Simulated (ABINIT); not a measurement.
**How the form of the self-energy moves the gap of AgBr (Bromargyrite)**

Aim: compare treatments of exchange, screening and correlation for the gap of AgBr (Bromargyrite).

Method: PBE and many-body steps on it, plane waves, in ABINIT 10.8.3.

## Step 1: Starting point

Symmetry: Fm-3m, No. 225, cubic system. The conventional cell has a = 5.774 Å, b = 5.774 Å, c = 5.774 Å, α = 90.00°, β = 90.00°, γ = 90.00°. Nearest to Ag lie 6 Br at 2.89 Å. Br has 6 Ag at 2.89 Å nearest. Farther neighbours and most contacts between anions are not listed.

Structure file:

```cif
data_structure
_symmetry_space_group_name_H-M 'P 1'
_symmetry_Int_Tables_number 1
_cell_length_a 4.0832
_cell_length_b 4.0832
_cell_length_c 4.0832
_cell_angle_alpha 60.000
_cell_angle_beta 60.000
_cell_angle_gamma 60.000
_cell_volume 48.14
loop_
_atom_site_label
_atom_site_type_symbol
_atom_site_fract_x
_atom_site_fract_y
_atom_site_fract_z
_atom_site_occupancy
Ag1 Ag 0.00000 0.00000 0.00000 1
Br2 Br 0.50000 0.50000 0.50000 1
```

The cell and positions come from the Crystallography Open Database and are kept as given unless a step says otherwise.

## Step 2: Empty states on the mesh, 6×6×6 mesh, 330 bands

This step: ABINIT 10.8.3; DFT, PBE, plane waves, norm-conserving pseudopotentials.

The sums over transitions need many empty states on a uniform mesh; this step solves for them.

run.abi reads:

```
acell 3*1.0 Angstrom
rprim 
  0.000000000000 2.887250000000 2.887250000000
  2.887250000000 0.000000000000 2.887250000000
  2.887250000000 2.887250000000 0.000000000000
ntypat 2
znucl 47 35
natom 2
typat 1 2
xred 
  0.000000000000 0.000000000000 0.000000000000
  0.500000000000 0.500000000000 0.500000000000
pp_dirpath "pseudos"
pseudos "Ag.upf, Br.upf"
ecut 37
ngkpt 6 6 6
nshiftk 1
shiftk 0 0 0
kptopt 1
chksymbreak 0
irdden 1
istwfk *1
nband 330
prtvol 0
optdriver 6
gwr_task "HDIAGO"
paral_kgb 0
occopt 1
indata_prefix "in"
outdata_prefix "out"
tmpdata_prefix "tmp"
```

Started as:

```console
$ OMP_NUM_THREADS=1 mpirun -n 8 abinit run.abi > log
```

The program printed:

```text
.Version 10.8.3 of ABINIT. v10.8.2 released Aug 2026.

 Symmetries : space group Fm -3 m (#225); Bravais cF (face-center cubic)
[... echo of the input left out ...]
== DATASET  1 ==================================================================
-   mpi_nproc: 8, omp_nthreads: 1 (-1 if OMP is not activated)

--- !DatasetInfo
iteration_state: {dtset: 1, }
dimensions: {natom: 2, nkpt: 16, mband: 330, nsppol: 1, nspinor: 1, nspden: 1, mpw: 3515, }
cutoff_energies: {ecut:  37.0, pawecutdg:  -1.0, }
[...]
Indirect band gap semiconductor
 Fundamental gap:     0.676 (eV)
   VBM:     4.662 (eV) at k: [ 5.0000E-01,  0.0000E+00,  0.0000E+00]
   CBM:     5.338 (eV) at k: [ 0.0000E+00,  0.0000E+00,  0.0000E+00]
 Direct gap:         2.544 (eV) at k: [ 0.0000E+00,  0.0000E+00,  0.0000E+00]

== END DATASET(S) ==============================================================
================================================================================

 -outvars: echo values of variables after computation  --------
           etotal      0.0000000000E+00
            nband         330
             nkpt          16
          spgroup         225
 [... the other variables as echoed above ...]

 Calculation completed.
```

Wall time 59 s (8 MPI ranks of Arm Neoverse V2, shared host); peak memory 5.8 GiB; 7.9 min of CPU time.

This step gave:

```yaml
gap: 0.6764 eV
k_of_the_valence_top: 0.5, 0, 0
k_of_the_conduction_bottom: 0, 0, 0
least_direct_gap: 2.544 eV
k_points_computed: 16
lowest_point_of_the_top_converged_band_above_the_valence_top: 186.8742 eV
```

On this mesh the gap is 0.676 eV.

The density comes from a self-consistent run that is not shown.

## Step 3: Screening, 6×6×6 mesh, 139 bands, screening to 176.9 eV

The RPA dielectric matrix is built and inverted for each q.

This step: RPA screening on PBE, plane waves, norm-conserving pseudopotentials.

Edit run.abi of step 2 so:

```diff
@@ -20,10 +20,11 @@
 chksymbreak 0
-irdden 1
 istwfk *1
-nband 330
-prtvol 0
-optdriver 6
-gwr_task "HDIAGO"
-paral_kgb 0
 occopt 1
+irdwfk 1
+optdriver 3
+nband 139
+ecuteps 6.5
+inclvkb 2
+awtr 1
+symchi 1
 indata_prefix "in"
```

The program printed:

```text
.Version 10.8.3 of ABINIT. v10.8.2 released Aug 2026.

 Symmetries : space group Fm -3 m (#225); Bravais cF (face-center cubic)
[... echo of the input left out ...]
== DATASET  1 ==================================================================
-   mpi_nproc: 8, omp_nthreads: 1 (-1 if OMP is not activated)

--- !DatasetInfo
iteration_state: {dtset: 1, }
dimensions: {natom: 2, nkpt: 16, mband: 139, nsppol: 1, nspinor: 1, nspden: 1, mpw: 3515, }
cutoff_energies: {ecut:  37.0, pawecutdg:  -1.0, }
electrons: {nelect:   2.60000000E+01, charge:   0.00000000E+00, occopt:   1.00000000E+00, tsmear:   1.00000000E-02, }

 SCREENING: Calculation of the susceptibility and dielectric matrices

 Based on a program developped by R.W. Godby, V. Olevano, G. Onida, and L. Reining.
 Incorporated in ABINIT by V. Olevano, G.-M. Rignanese, and M. Torrent.
.Using double precision arithmetic ; gwpc =  8

[... cell and pseudopotentials left out ...]
--------------------------------------------------------------------------------

 ==== K-mesh for the wavefunctions ====
 Number of points in the irreducible wedge :    16
[... list of points left out ...]
 Together with 48 symmetry operations and time-reversal symmetry
 yields   216 points in the full Brillouin Zone.

 ==== Q-mesh for the screening function ====
 Number of points in the irreducible wedge :    16
[... list of points left out ...]
 Together with 48 symmetry operations and time-reversal symmetry
 yields   216 points in the full Brillouin Zone.

 setmesh: FFT mesh size selected  =    30x   30x   30
          total number of points  =        27000

 vcoul_init : cutoff-mode = AUXILIARY_FUNCTION
 q-points for optical limit:   1
     1)      0.000010    0.000020    0.000030

- screening: taking advantage of time-reversal symmetry
- Maximum band index for partially occupied states nbvw = 13
- Remaining bands to be divided among processors   nbcw = 126
- Number of bands treated by each node ~15

 Number of electrons calculated from density =   26.0000; Expected =   26.0000
 average of density, n =  0.080038
 r_s =    1.4395
 omega_plasma =   27.2899 [eV]

 calculating chi0 at frequencies [eV] :
  1    0.000000E+00    0.000000E+00
  2    0.000000E+00    2.728993E+01

--------------------------------------------------------------------------------
  q-point number  1        q = ( 0.000000, 0.000000, 0.000000) [r.l.u.]
--------------------------------------------------------------------------------
[... chi0 elements left out ...]
 For q-point:  0.000010 0.000020 0.000030
  dielectric constant =   5.9615
  dielectric constant without local fields =   6.4946

  Average fulfillment of the sum rule on Im[epsilon] for q-point    1 :     75.10  [%]
[... wings left out ...]
  q-point number  2        q = ( 0.166667, 0.000000, 0.000000) [r.l.u.]
--------------------------------------------------------------------------------
[... chi0 elements left out ...]
  Average fulfillment of the sum rule on Im[epsilon] for q-point    2 :     89.02  [%]

 [... 14 further q-points ...]
```

It took 2 min on 8 MPI ranks; peak memory 2.7 GiB; 16 min of CPU time.

This step gave:

* ε∞ with local fields, on this mesh, along the program's q direction: 5.962
* the same without local fields: 6.495
* plasma frequency: 27.29 eV
* plane waves in the screening matrix: 259

Local fields lower ε∞ by 8 %.

## Step 4: G0W0, Godby-Needs plasmon pole

The self-energy is evaluated for the states that the input lists, and the levels follow from it, in one-shot runs by the linearised quasiparticle equation.

This step: G0W0 on PBE, plane waves, norm-conserving pseudopotentials.

Edit run.abi of step 3 so:

```diff
@@ -23,8 +23,17 @@
 irdwfk 1
-optdriver 3
+optdriver 4
 nband 139
+gwcalctyp 0
+ecutsigx 37
+symsigma 1
+nkptgw 2
+kptgw 
+  0.5000000000 0.0000000000 0.0000000000
+  0.0000000000 0.0000000000 0.0000000000
+bdgw 
+  12 15
+  11 17
 ecuteps 6.5
-inclvkb 2
-awtr 1
-symchi 1
+irdscr 1
+ppmodel 1
 indata_prefix "in"
```

The program printed:

```text
.Version 10.8.3 of ABINIT. v10.8.2 released Aug 2026.

 Symmetries : space group Fm -3 m (#225); Bravais cF (face-center cubic)
[... echo of the input left out ...]
== DATASET  1 ==================================================================
-   mpi_nproc: 8, omp_nthreads: 1 (-1 if OMP is not activated)

--- !DatasetInfo
iteration_state: {dtset: 1, }
dimensions: {natom: 2, nkpt: 16, mband: 139, nsppol: 1, nspinor: 1, nspden: 1, mpw: 3515, }
cutoff_energies: {ecut:  37.0, pawecutdg:  -1.0, }
electrons: {nelect:   2.60000000E+01, charge:   0.00000000E+00, occopt:   1.00000000E+00, tsmear:   1.00000000E-02, }

 SIGMA: Calculation of the GW corrections

 Based on a program developped by R.W. Godby, V. Olevano, G. Onida, and L. Reining.
 Incorporated in ABINIT by V. Olevano, G.-M. Rignanese, and M. Torrent.
.Using double precision arithmetic ; gwpc =  8

[... cell and pseudopotentials left out ...]
--------------------------------------------------------------------------------

 ==== K-mesh for the wavefunctions ====
 Number of points in the irreducible wedge :    16
[... list of points left out ...]
 Together with 48 symmetry operations and time-reversal symmetry
 yields   216 points in the full Brillouin Zone.

 ==== Q-mesh for screening function ====
 Number of points in the irreducible wedge :    16
[... list of points left out ...]
 Together with 48 symmetry operations and time-reversal symmetry
 yields   216 points in the full Brillouin Zone.

 vcoul_init : cutoff-mode = AUXILIARY_FUNCTION
 q-points for optical limit:   1
     1)      0.000010    0.000020    0.000030
 setmesh: FFT mesh size selected  =    45x   45x   45
          total number of points  =        91125

 Number of electrons calculated from density =   26.0000; Expected =   26.0000
 average of density, n =  0.080038
 r_s =    1.4395
 omega_plasma =   27.2899 [eV]

 === KS Band Gaps ===
  >>>> For spin  1
   Minimum direct gap =   2.5442 [eV], located at k-point      :   0.0000  0.0000  0.0000
   Fundamental gap    =   0.6764 [eV], Top of valence bands at :   0.5000  0.0000  0.0000
                                       Bottom of conduction at :   0.0000  0.0000  0.0000
 SIGMA fundamental parameters:
 PLASMON POLE MODEL  1
 number of plane-waves for SigmaX                 3479
 number of plane-waves for SigmaC and W            259
 number of plane-waves for wavefunctions          3479
 number of bands                                   139
 number of independent spin polarizations            1
 number of spinorial components                      1
 number of k-points in IBZ                          16
 number of q-points in IBZ                          16
 number of symmetry operations                      48
 number of k-points in BZ                          216
 number of q-points in BZ                          216
 number of frequencies for dSigma/dE                 9
 frequency step for dSigma/dE [eV]                0.25
 number of omega for Sigma on real axis              0
 max omega for Sigma on real axis  [eV]           0.00
 zcut for avoiding poles [eV]                     0.10

 EPSILON^-1 parameters (SCR file):
 dimension of the eps^-1 matrix on file            259
 dimension of the eps^-1 matrix used               259
 number of plane-waves for wavefunctions          3479
 number of bands                                   139
 number of q-points in IBZ                          16
 number of frequencies                               2
 number of real frequencies                          1
 number of imag frequencies                          1

 matrix elements of self-energy operator (all in [eV])

 Perturbative Calculation

--- !SelfEnergy_ee
iteration_state: {dtset: 1, }
kpoint     : [   0.500,    0.000,    0.000, ]
spin       : 1
KS_gap     :    3.789
QP_gap     :    4.620
Delta_QP_KS:    0.830
data: !SigmaeeData |
     Band     E0 <VxcDFT>   SigX SigC(E0)      Z dSigC/dE  Sig(E)    E-E0       E
       12   4.662 -19.753 -24.007   3.307   0.797  -0.255 -20.507  -0.755   3.907
       13   4.662 -19.753 -24.007   3.307   0.797  -0.255 -20.507  -0.755   3.907
       14   8.451  -8.739  -4.786  -3.862   0.833  -0.201  -8.663   0.075   8.527
       15  11.151 -13.265  -7.277  -5.105   0.796  -0.256 -12.562   0.703  11.854

--- !SelfEnergy_ee
iteration_state: {dtset: 1, }
kpoint     : [   0.000,    0.000,    0.000, ]
spin       : 1
KS_gap     :    2.544
QP_gap     :    3.714
Delta_QP_KS:    1.170
data: !SigmaeeData |
     Band     E0 <VxcDFT>   SigX SigC(E0)      Z dSigC/dE  Sig(E)    E-E0       E
       11   2.794 -13.184 -16.650   2.268   0.796  -0.256 -14.138  -0.954   1.840
       12   2.794 -13.184 -16.650   2.268   0.796  -0.256 -14.138  -0.954   1.840
       13   2.794 -13.184 -16.650   2.268   0.796  -0.256 -14.138  -0.954   1.840
       14   5.338 -10.527  -6.644  -3.621   0.827  -0.210 -10.310   0.216   5.555
       15  14.594 -11.302  -6.464  -4.345   0.819  -0.222 -10.899   0.403  14.997
       16  14.594 -11.302  -6.464  -4.345   0.819  -0.222 -10.899   0.403  14.997
       17  14.594 -11.302  -6.464  -4.345   0.819  -0.222 -10.899   0.403  14.997

== END DATASET(S) ==============================================================
================================================================================

 -outvars: echo values of variables after computation  --------
           etotal      0.0000000000E+00
            nband         139
             nkpt          16
          spgroup         225
 [... the other variables as echoed above ...]

 Calculation completed.
```

It took 15 s on 8 MPI ranks; peak memory 2.6 GiB.

This step gave:

| Item | Value |
| --- | --- |
| G0W0 gap on the points computed | 1.648 eV |
| starting gap on the mesh | 0.6764 eV |
| k of the valence top | 0.5, 0, 0 |
| k of the conduction bottom | 0, 0, 0 |
| Z at the valence top | 0.797 |
| Z at the conduction bottom | 0.827 |
| least direct G0W0 gap on the computed points | 3.715 eV |

The gap on the mesh goes from 0.68 eV to 1.65 eV, a correction of +0.97 eV.

## Step 5: G0W0, von der Linden-Horsch plasmon pole

Edit run.abi of step 4 so:

```diff
@@ -37,3 +37,3 @@
 irdscr 1
-ppmodel 1
+ppmodel 3
 indata_prefix "in"
```

The program printed:

```text
.Version 10.8.3 of ABINIT. v10.8.2 released Aug 2026.

 Symmetries : space group Fm -3 m (#225); Bravais cF (face-center cubic)
[... echo of the input left out ...]
== DATASET  1 ==================================================================
-   mpi_nproc: 8, omp_nthreads: 1 (-1 if OMP is not activated)

--- !DatasetInfo
iteration_state: {dtset: 1, }
dimensions: {natom: 2, nkpt: 16, mband: 139, nsppol: 1, nspinor: 1, nspden: 1, mpw: 3515, }
cutoff_energies: {ecut:  37.0, pawecutdg:  -1.0, }
electrons: {nelect:   2.60000000E+01, charge:   0.00000000E+00, occopt:   1.00000000E+00, tsmear:   1.00000000E-02, }

 SIGMA: Calculation of the GW corrections

 Based on a program developped by R.W. Godby, V. Olevano, G. Onida, and L. Reining.
 Incorporated in ABINIT by V. Olevano, G.-M. Rignanese, and M. Torrent.
.Using double precision arithmetic ; gwpc =  8

[... cell and pseudopotentials left out ...]
--------------------------------------------------------------------------------

 ==== K-mesh for the wavefunctions ====
 Number of points in the irreducible wedge :    16
[... list of points left out ...]
 Together with 48 symmetry operations and time-reversal symmetry
 yields   216 points in the full Brillouin Zone.

 ==== Q-mesh for screening function ====
 Number of points in the irreducible wedge :    16
[... list of points left out ...]
 Together with 48 symmetry operations and time-reversal symmetry
 yields   216 points in the full Brillouin Zone.

 vcoul_init : cutoff-mode = AUXILIARY_FUNCTION
 q-points for optical limit:   1
     1)      0.000010    0.000020    0.000030
 setmesh: FFT mesh size selected  =    45x   45x   45
          total number of points  =        91125

 Number of electrons calculated from density =   26.0000; Expected =   26.0000
[...]
number of omega for Sigma on real axis              0
 max omega for Sigma on real axis  [eV]           0.00
 zcut for avoiding poles [eV]                     0.10

 EPSILON^-1 parameters (SCR file):
 dimension of the eps^-1 matrix on file            259
 dimension of the eps^-1 matrix used               259
 number of plane-waves for wavefunctions          3479
 number of bands                                   139
 number of q-points in IBZ                          16
 number of frequencies                               2
 number of real frequencies                          1
 number of imag frequencies                          1

 matrix elements of self-energy operator (all in [eV])

 Perturbative Calculation

--- !SelfEnergy_ee
iteration_state: {dtset: 1, }
kpoint     : [   0.500,    0.000,    0.000, ]
spin       : 1
KS_gap     :    3.789
QP_gap     :    4.477
Delta_QP_KS:    0.687
data: !SigmaeeData |
     Band     E0 <VxcDFT>   SigX SigC(E0)      Z dSigC/dE  Sig(E)    E-E0       E
       12   4.662 -19.753 -24.007   2.994   0.862  -0.160 -20.839  -1.087   3.575
       13   4.662 -19.753 -24.007   2.994   0.862  -0.160 -20.839  -1.087   3.575
       14   8.451  -8.739  -4.786  -4.401   0.890  -0.124  -9.138  -0.399   8.052
[...]
--- !SelfEnergy_ee
iteration_state: {dtset: 1, }
kpoint     : [   0.000,    0.000,    0.000, ]
spin       : 1
KS_gap     :    2.544
QP_gap     :    3.767
Delta_QP_KS:    1.223
data: !SigmaeeData |
     Band     E0 <VxcDFT>   SigX SigC(E0)      Z dSigC/dE  Sig(E)    E-E0       E
[...]
16  14.594 -11.302  -6.464  -4.715   0.883  -0.132 -11.194   0.108  14.702
       17  14.594 -11.302  -6.464  -4.715   0.883  -0.132 -11.194   0.108  14.702

== END DATASET(S) ==============================================================
================================================================================

 -outvars: echo values of variables after computation  --------
           etotal      0.0000000000E+00
            nband         139
             nkpt          16
          spgroup         225
 [... the other variables as echoed above ...]

 Calculation completed.
```

Run time: 7.9 s. Hardware: 8 MPI ranks; peak memory 2.1 GiB.

Numbers from this step:

* G0W0 gap on the points computed: 1.456 eV
* starting gap on the mesh: 0.6764 eV
* k of the valence top: 0.5, 0, 0
* k of the conduction bottom: 0, 0, 0
* Z at the valence top: 0.862
* Z at the conduction bottom: 0.883
* least direct G0W0 gap on the computed points: 3.767 eV

Against G0W0 in ABINIT (6×6×6 mesh, 139 bands, screening to 176.9 eV, Godby-Needs plasmon pole), the gap moves by −0.192 eV.

## Step 6: G0W0, Engel-Farid plasmon pole

Edit run.abi of step 5 so:

```diff
@@ -37,3 +37,3 @@
 irdscr 1
-ppmodel 3
+ppmodel 4
 indata_prefix "in"
```

The program printed:

```text
.Version 10.8.3 of ABINIT. v10.8.2 released Aug 2026.

 Symmetries : space group Fm -3 m (#225); Bravais cF (face-center cubic)
[... echo of the input left out ...]
== DATASET  1 ==================================================================
-   mpi_nproc: 8, omp_nthreads: 1 (-1 if OMP is not activated)

--- !DatasetInfo
iteration_state: {dtset: 1, }
dimensions: {natom: 2, nkpt: 16, mband: 139, nsppol: 1, nspinor: 1, nspden: 1, mpw: 3515, }
cutoff_energies: {ecut:  37.0, pawecutdg:  -1.0, }
[...]
Band     E0 <VxcDFT>   SigX SigC(E0)      Z dSigC/dE  Sig(E)    E-E0       E
[...]
16  14.594 -11.302  -6.464  -4.415   0.823  -0.215 -10.954   0.348  14.942
       17  14.594 -11.302  -6.464  -4.415   0.823  -0.215 -10.954   0.348  14.942

== END DATASET(S) ==============================================================
================================================================================

 -outvars: echo values of variables after computation  --------
           etotal      0.0000000000E+00
            nband         139
             nkpt          16
          spgroup         225
 [... the other variables as echoed above ...]

 Calculation completed.
```

Run time: 7.9 s. Hardware: 8 MPI ranks; peak memory 2.2 GiB.

Numbers from this step:

```
G0W0 gap on the points computed              : 1.551 eV
starting gap on the mesh                     : 0.6764 eV
k of the valence top                         : 0.5, 0, 0
k of the conduction bottom                   : 0, 0, 0
least direct G0W0 gap on the computed points : 3.641 eV
```

Against G0W0 in ABINIT (6×6×6 mesh, 139 bands, screening to 176.9 eV, Godby-Needs plasmon pole), the gap moves by −0.097 eV.

(Continued in part 2 of 2.)

[Paths, hosts, dates, memory and timing lines, banners, echoed tables and standing remarks are left out of the program output.]

[Logs are printed without paths, hosts, clocks, repeated set-up lines and the standing remarks that a program may print on its own settings, such as how far it seeks lower states.]

[Runs of the session that timed out or met a known fault of the program may be left out.]

[Hosts, paths, dates, database ids (printed as entryN), source tags and the programs' standing remarks are cut or masked in the printed files.]

[G0W0 gaps are taken among the corrected bands and points alone; a level outside them can change the order at an edge.]

[Where the unnamed code stands beside ABINIT at settings called matched, ABINIT's density can come from a denser mesh and the files from another edition; pairs whose starting gaps differed by over 0.03 eV were left out, so agreement reads better than it is.]
